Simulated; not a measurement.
# Be2C (Fm-3m): V_Be-P_C, q = +1, part 3 of 3

Wanted: the geometry of V_Be-P_C at charge +1 in Be2C (Fm-3m), and the states that it brings. We take a cell of 81 host atoms with 1 site emptied and P put on another atom's site.

Plane-wave PAW DFT, PBE, LDA and PBEsol; relaxation and single points of a defect supercell at fixed charge in a uniform background.

So far. Step 3 (Levels and charges at this geometry): Under PBE at the first k-point of a 2×2×2 shifted mesh, the highest filled state is spin up, spread over 44 of 80 atoms, and the lowest empty one, 0.04 eV above it, is spin down, spread over 41 of 80 atoms.

## Step 5: Single point, PBEsol

Level of this step: plane-wave PAW DFT, PBEsol; single point of a charged defect supercell on the structure relaxed with PBE.

PBEsol on the same structure is run to see how far the result rests on the functional, though not on the errors that semilocal functionals share.

File qp1_M2.pbesol/input.yaml:

```yaml
crystal:
  checkpoint: "../qp1_M2.relax.run"
  host: checkpoint
total_charge: 1
basis:
  ecutwfc: 420
  xc_grid: 2
hamiltonian:
  xc: pbesol
kpoints:
  mp_grid: { grid: [1, 1, 1] }
magnetization:
  spin_polarized: true
  initial_magnetization: 2
  spin_locking: { lock_magnetization: hard }
scf:
  occupations: { method: fermi_dirac, width: 0.01 }
  max_iter: 60
output:
  forces: true
  eigenvalues: true
  charged_corrections:
    epsilon: 6.98
    static_epsilon: 14.93
    defect_position: [0.375, 0.541667, 0.375]
checkpoint:
  read: "../qp1_M2.relax.run"
  write: "../qp1_M2.pbesol.run"
  compress: false
  write_wavefunctions: false
  write_every: 100000
```

Command:

```console
dft run input.yaml --threads 2 --pin off --max-ram 3768MiB --backend cpu --events-out ev --progress --plain --runs-dir out
```

Numbers of over 12 decimals in the logs are rounded to 6 here.

Output:

```text
[...]
Warning: checkpoint.read: hamiltonian.xc differs: saved pbe, current pbesol; the SCF iterates under this deck's functional from the saved state
[...]
Crystal: 80 atoms, lattice volume = 547.374 Å³
Basis set: ecut = 420 eV, 10777 PW (Γ), exchange–correlation on 128×128×128 points (8 copies of the dense FFT grid, shifted against one another)
Bands: 188, of which v1, the nominal top of the filled ones, is band 107 counted from 1 (106 counted from 0)
Symmetry: 1 space group operations
[...]
k-points: 1
[...]
SCF iter   7: F=-11958.986559 eV  HF=-11958.986559 eV  |F-HF|=1.35e-8  |Δ(HF+E_count)|=   3.95e-8  Δρ=1.36e-6 (↑1.31e-6 ↓1.36e-6)  dr2=4.35e-8  dr2_m=1.33e-10  M=2.000 μB ∫|m|=2.243 μB  ethr=4.67e-11  ⟨swp⟩=21.0  Hψ=1885  notcnv=0
SCF 1 converged in 7 iterations: F = -11958.986559 eV  dr2 = 4.35e-8
[...]
SCF converged after 7 iterations
[...]
atom   2  Be    -0.00165783    -0.00019964    -0.00197506
  [... 7 atoms left out ...]
  atom  10  Be     0.00580616    -0.00780689     0.00539444
  [... 2 atoms left out ...]
  atom  13  Be     0.00873919    -0.00488490     0.00548857
  [... 9 atoms left out ...]
  atom  23  Be    -0.00778016     0.00763034     0.00229260
  [... 13 atoms left out ...]
  atom  37  Be     0.00502728    -0.00473194     0.00845146
  [... 3 atoms left out ...]
  atom  41  C     -0.01026601    -0.02381221    -0.01071891
  [... 2 atoms left out ...]
  atom  44  C      0.02394578     0.00998276    -0.00966362
  [... 1 atom left out ...]
  atom  46  Be     0.00189760     0.00785194    -0.00794875
  [... 2 atoms left out ...]
  atom  49  Be    -0.00888289    -0.00277959    -0.00809820
  atom  50  P     -0.01672449     0.01642562    -0.01627636
  [... 17 atoms left out ...]
  atom  68  C     -0.00909210     0.00983819     0.02360774
  [... 12 atoms left out ...]
  max |Σ_I F_I| component: 1.20e-5 eV/Å
[...]
E_corr1          = +0.364204  (monopole, q²α_M/2εL)
[...]
--- Band table (eV) ---
[...]
[key lines of the parts left out:]
Magnetization: 2.0000 μB (108.0000 up, 106.0000 down)
Free energy (F): -11958.986559 eV
Fermi energy:    9.774998 (↑ 10.802088, ↓ 9.774869) eV
```

It took 14 s on 2 threads of Arm Neoverse V1, shared host; peak memory 0.95 GiB; 28 s of CPU time.

Under PBEsol at the zone centre alone the largest force component on this structure is 0.02 eV/Å. Filled and empty levels lie 0.09 eV apart, against 0.10 eV under PBE at the same k-points.

The largest moments in the atoms' spheres: C41 0.06, C44 0.06, C68 0.06, C15 0.06, C39 0.06, C12 0.06 μB.

Against step 4 (now PBEsol), the absolute moment goes from 2.18 to 2.25 μB.

## Step 6: One more run at this charge

The first relaxation is repeated from undisplaced atoms, with a change in its input.

File qp1_M2.try1/input.yaml:

```yaml
crystal:
  lattice:
    - [0.0, 2.16419706, 2.16419706]
    - [2.16419706, 0.0, 2.16419706]
    - [2.16419706, 2.16419706, 0.0]
  atoms:
    - { symbol: Be, position: [0.75, 0.75, 0.75] }
    - { symbol: Be, position: [0.25, 0.25, 0.25] }
    - { symbol: C, position: [0.0, 0.0, 0.0] }
  supercell: [3, 3, 3]
  defects: [{ vacancy: 40 }, { substitution: { at: 50, symbol: P } }]
total_charge: 1
basis:
  ecutwfc: 420
  xc_grid: 2
hamiltonian:
  xc: pbe
kpoints:
  mp_grid: { grid: [1, 1, 1] }
magnetization:
  spin_polarized: true
  initial_magnetization: 2
  spin_locking: { lock_magnetization: hard }
scf:
  occupations: { method: fermi_dirac, width: 0.01 }
  max_iter: 60
output:
  forces: true
  charged_corrections:
    epsilon: 6.98
    static_epsilon: 14.93
    defect_position: [0.375, 0.541667, 0.375]
relax:
  f_tol: 0.02
  max_steps: 40
  escape_saddle: false
```

Output:

```text
[...]
Crystal: 80 atoms, lattice volume = 547.374 Å³
Basis set: ecut = 420 eV, 10777 PW (Γ), exchange–correlation on 128×128×128 points (8 copies of the dense FFT grid, shifted against one another)
Bands: 188, of which v1, the nominal top of the filled ones, is band 107 counted from 1 (106 counted from 0)
Symmetry: 6 space group operations
[...]
k-points: 1
[...]
Starting moments: Σ|m| = 2 μB on 80 of 80 sites
[...]
SCF iter   1: F=—  HF=-12233.495445 eV  |F-HF|=—  |Δ(HF+E_count)|=         —  Δρ=5.46e-2 (↑5.46e-2 ↓5.08e-2)  dr2=7.93e1  dr2_m=8.64e-2  M=2.000 μB ∫|m|=2.001 μB  β_m=0.30  ethr=3.10e-3  ⟨swp⟩=7.0  Hψ=2010  notcnv=0  defer=117
[...]
SCF iter   8: F=-12208.421852 eV  HF=-12208.421853 eV  |F-HF|=1.01e-6  |Δ(HF+E_count)|=   7.61e-6  Δρ=1.09e-5 (↑1.02e-5 ↓1.09e-5)  dr2=2.60e-6  dr2_m=1.88e-8  M=2.000 μB ∫|m|=2.260 μB  ethr=4.67e-9  ⟨swp⟩=4.0  Hψ=819  notcnv=0
SCF 1 converged in 8 iterations: F = -12208.421852 eV  dr2 = 2.60e-6
[...]
relax step   1: F+E_penalty+E_count = -12208.42185220 eV  Δ(F+E_penalty+E_count) = +0.000e0 eV  max|allowed force component| = 2.723e0 eV/Å  Δτ_max = 0.0000 Å  (8 SCF iters, dr2 threshold 1.00e-5 eV, accepted)
[...]
relax step   2: F+E_penalty+E_count = -12210.44713002 eV  Δ(F+E_penalty+E_count) = -2.025e0 eV  max|allowed force component| = 1.300e0 eV/Å  Δτ_max = 0.0953 Å  (6 SCF iters, dr2 threshold 1.00e-4 eV, accepted)
[...]
relax step   5: F+E_penalty+E_count = -12211.27685420 eV  Δ(F+E_penalty+E_count) = -9.969e-3 eV  max|allowed force component| = 1.590e-1 eV/Å  Δτ_max = 0.0570 Å  (6 SCF iters, dr2 threshold 3.91e-6 eV, accepted)
[...]
relax step   7: F+E_penalty+E_count = -12211.29521877 eV  Δ(F+E_penalty+E_count) = -3.574e-3 eV  max|allowed force component| = 8.607e-3 eV/Å  Δτ_max = 0.0059 Å  (6 SCF iters, accepted)
NSCF: frozen V_eff on 1 k-points
[...]
SCF converged after 6 iterations
[...]
Magnetization: 2.0000 μB (108.0000 up, 106.0000 down)
Absolute magnetization: 2.2700 μB (∫|ρ↑−ρ↓|, with the PAW one-centre terms)
[...]
Per-site moments (μB) at R_I (Å): [(0.00343505, 0.727708), (-0.000722582, 0.767528), (0.037777, 0.765404), [... 77 left out ...]
Free energy (F): -12211.295219 eV
[...]
Internal energy: -12211.293682 eV  (E = F + TS)
E sigma→0 (E₀):  -12211.294451 eV
Entropy (-TS):   -0.001536 eV (-0.019 meV/atom)
Fermi energy:    9.817194 (↑ 10.898743, ↓ 9.817051) eV
[...]
--- Forces (eV/Å), atoms counted from 1 ---
  atom   1  Be    -0.00581521     0.00860710    -0.00581521
  atom   2  Be     0.00174270    -0.00057611     0.00174270
  [... 7 atoms left out ...]
  atom  10  Be     0.00071701     0.00720383     0.00071701
  [... 2 atoms left out ...]
  atom  13  Be    -0.00720383    -0.00071701     0.00071701
  [... 9 atoms left out ...]
  atom  23  Be    -0.00525976     0.00525976     0.00616808
  [... 13 atoms left out ...]
  atom  37  Be     0.00071701    -0.00071701    -0.00720383
  [... 3 atoms left out ...]
  atom  41  C      0.00366840     0.00005740     0.00366840
  [... 2 atoms left out ...]
  atom  44  C     -0.00005740    -0.00366840     0.00366840
  [... 1 atom left out ...]
  atom  46  Be     0.00616808     0.00525976    -0.00525976
  [... 2 atoms left out ...]
  atom  49  Be    -0.00525976    -0.00616808    -0.00525976
  atom  50  P     -0.00633697     0.00633697    -0.00633697
  [... 17 atoms left out ...]
  atom  68  C      0.00366840    -0.00366840    -0.00005740
[...]
max |Σ_I F_I| component: 3.44e-6 eV/Å
--- Charged-cell corrections in eV (Makov–Payne, q = +1.000 e, ε = 14.930) ---
[...]
E_corr1          = +0.170271  (monopole, q²α_M/2εL)
[...]
--- Band table (eV) ---
[...]
--- Relaxed structure (7 steps of the walk, 7 accepted, 0 SCFs on fresh bases) ---
  F+E_penalty+E_count = -12211.29521877 eV   max|allowed force component| = 8.607e-3 eV/Å
  atoms:
    - { symbol: Be, position: [0.249996, 0.246676, 0.249996] }
    - { symbol: Be, position: [0.082404, 0.083829, 0.082404] }
[...]
- { symbol: Be, position: [0.245077, 0.567453, 0.245077] }
[...]
- { symbol: Be, position: [0.245077, 0.567453, 0.609060] }
[...]
- { symbol: Be, position: [0.063662, 0.756324, 0.423340] }
[...]
- { symbol: Be, position: [0.609060, 0.567453, 0.245077] }
[...]
- { symbol: C, position: [0.326656, 0.328638, 0.326656] }
    [... 2 atoms left out ...]
    - { symbol: C, position: [0.326656, 0.328638, 0.684716] }
    [... 1 atom left out ...]
    - { symbol: Be, position: [0.423340, 0.756324, 0.063662] }
    [... 2 atoms left out ...]
    - { symbol: Be, position: [0.423340, 0.756324, 0.423340] }
    - { symbol: P, position: [0.338933, 0.649867, 0.338933] }
    [... 17 atoms left out ...]
    - { symbol: C, position: [0.684716, 0.328638, 0.326656] }
    [... 12 atoms left out ...]
```

The job ended after 65 s (2 threads; peak memory 0.94 GiB).

The change under test: symmetric start. Keys that steer the run, such as step limits, occupations and the start, can differ too, as the input shows.

The steps of the relaxation:

```tsv
step	energy less that of the first step (eV)	largest force component (eV/Å)
1	0.0000	2.7230
2	-2.0253	1.2997
3	-2.6440	0.5418
4	-2.8450	0.1841
5	-2.8550	0.1590
6	-2.8698	0.0408
7	-2.8734	0.0086
```

Forces are held to the 6 operations that the run works with; a distortion that breaks them can't arise in this run.

The atoms that moved most (Å):

```tsv
atom	dx	dy	dz	length
Be13	0.064	0.135	-0.135	0.201
Be10	-0.135	-0.064	-0.135	0.201
Be37	-0.135	0.135	0.064	0.201
Be4	0.000	0.000	0.160	0.160
Be28	0.160	0.000	0.000	0.160
Be31	0.000	-0.160	0.000	0.160
Be46	-0.087	-0.084	0.084	0.147
Be23	0.084	-0.084	-0.087	0.147
```

With the change (symmetric start) the relaxation ends 0.000 eV below the first, level with it.

From the caveats of place-levels on the PBE run of this state at a 2×2×2 shifted mesh, each cut to its opening words:

- charge +1 (2 μB): how wide its charge is, is not read beside other atoms or cores, and a band state would take no correction
- charge +1 (2 μB): the host's ions (past the first shell or, of a walk that freed a part, those that it held) aren't shown at rest: they stand up to 0.155 Å off their sites, 2.22 [...]
- charge +1 (2 μB): its sublattices stand up to 0.0065 Å off the host's, which by the two runs' forces adds about +0.02 eV to its energy against the host's, and moves the band [...]
- charge +1 (2 μB): its moments are held at its close (magnetization.spin_locking), by a field of 0.161 eV a Bohr magneton, and its energy and levels are of the state that this [...]

The relaxation ends 36 meV an atom lower, with a largest force component of 0.0086 eV/Å.

## Step 7: Results

| Quantity | Value |
| --- | --- |
| charge | +1 |
| total moment | 2.00 μB, locked in the input |
| energy over the lowest state of this charge, uncorrected | 0.17 eV |
| energy gained in the first finished relaxation of this state as set up | 4.44 eV, from the randomly displaced start |
| largest displacement from the ideal sites (PBE) | 0.20 Å |
| atoms nearest to the centre (PBE) | P 0.80, Be 1.93, Be 1.94, Be 1.95, C 2.48, C 2.48, Be 2.48, C 2.49, Be 2.49, Be 2.50 Å |
| highest filled state at the first k-point | spin up, spread over 44 of 80 atoms |
| lowest empty state at the first k-point | 0.04 eV above it, spin down, spread over 41 of 80 atoms |
| largest moment in an atom's sphere | 0.07 μB on C68; 3 others come within a tenth of that |
| largest moment in an atom's sphere | 0.06 μB on C41; 5 others come within a tenth of that |
| largest moment in an atom's sphere | 0.06 μB on C41; 5 others come within a tenth of that |

What this shows: At charge +1 the cell relaxes by 4.44 eV from its start (a figure that depends in part on that start) in its first finished relaxation; after the last one (PBE) atoms stand up to 0.20 Å from the ideal sites; at the first k-point the highest filled state is spread over 44 of 80 atoms and the lowest empty one lies 0.04 eV above it. place-levels (PBE) holds charge +1 at 0 μB (lowest) and 2 μB (0.17 eV over the lowest), and puts (+1/0) at 0.00 eV (with band filling) above the valence top, with a gap of 1.17 eV. Another run of this charge, with another spin or start, lies 0.17 eV lower under PBE at a 2×2×2 shifted mesh, a margin that sampling or further relaxation can turn. The energy fell by 4.438 eV from the randomly displaced start; against the sites as typed, Be10 ends farthest off, by 0.20 Å, once the mean shift is taken out. Under PBE at a 2×2×2 shifted mesh the largest force component on this structure is 0.41 eV/Å, so it isn't at rest in these settings. Under PBE the spin or a carrier reads as spread out; as far as it is, those hyperfine couplings shrink as the cell grows and aren't those of a centre alone. With the change (symmetric start) the relaxation ends 0.000 eV below the first, level with it. Keep in mind: PBE makes the gap too small and tends to spread out bound carriers; force components of up to 0.41 eV/Å remain in a run at the final settings.

[Logs are printed without paths, hosts, clocks, repeated set-up lines and the standing remarks that a program may print on its own settings, such as how far it seeks lower states.]

[Hosts, paths, dates, database ids (printed as entryN), source tags and the programs' standing remarks are cut or masked in the printed files.]

[A defect's name tells the site on which it was built; relaxed atoms can leave that site.]

[For some hosts the program warned that the k-mesh of the response run may be too coarse for force constants and the static dielectric constant; such warnings are not shown here.]
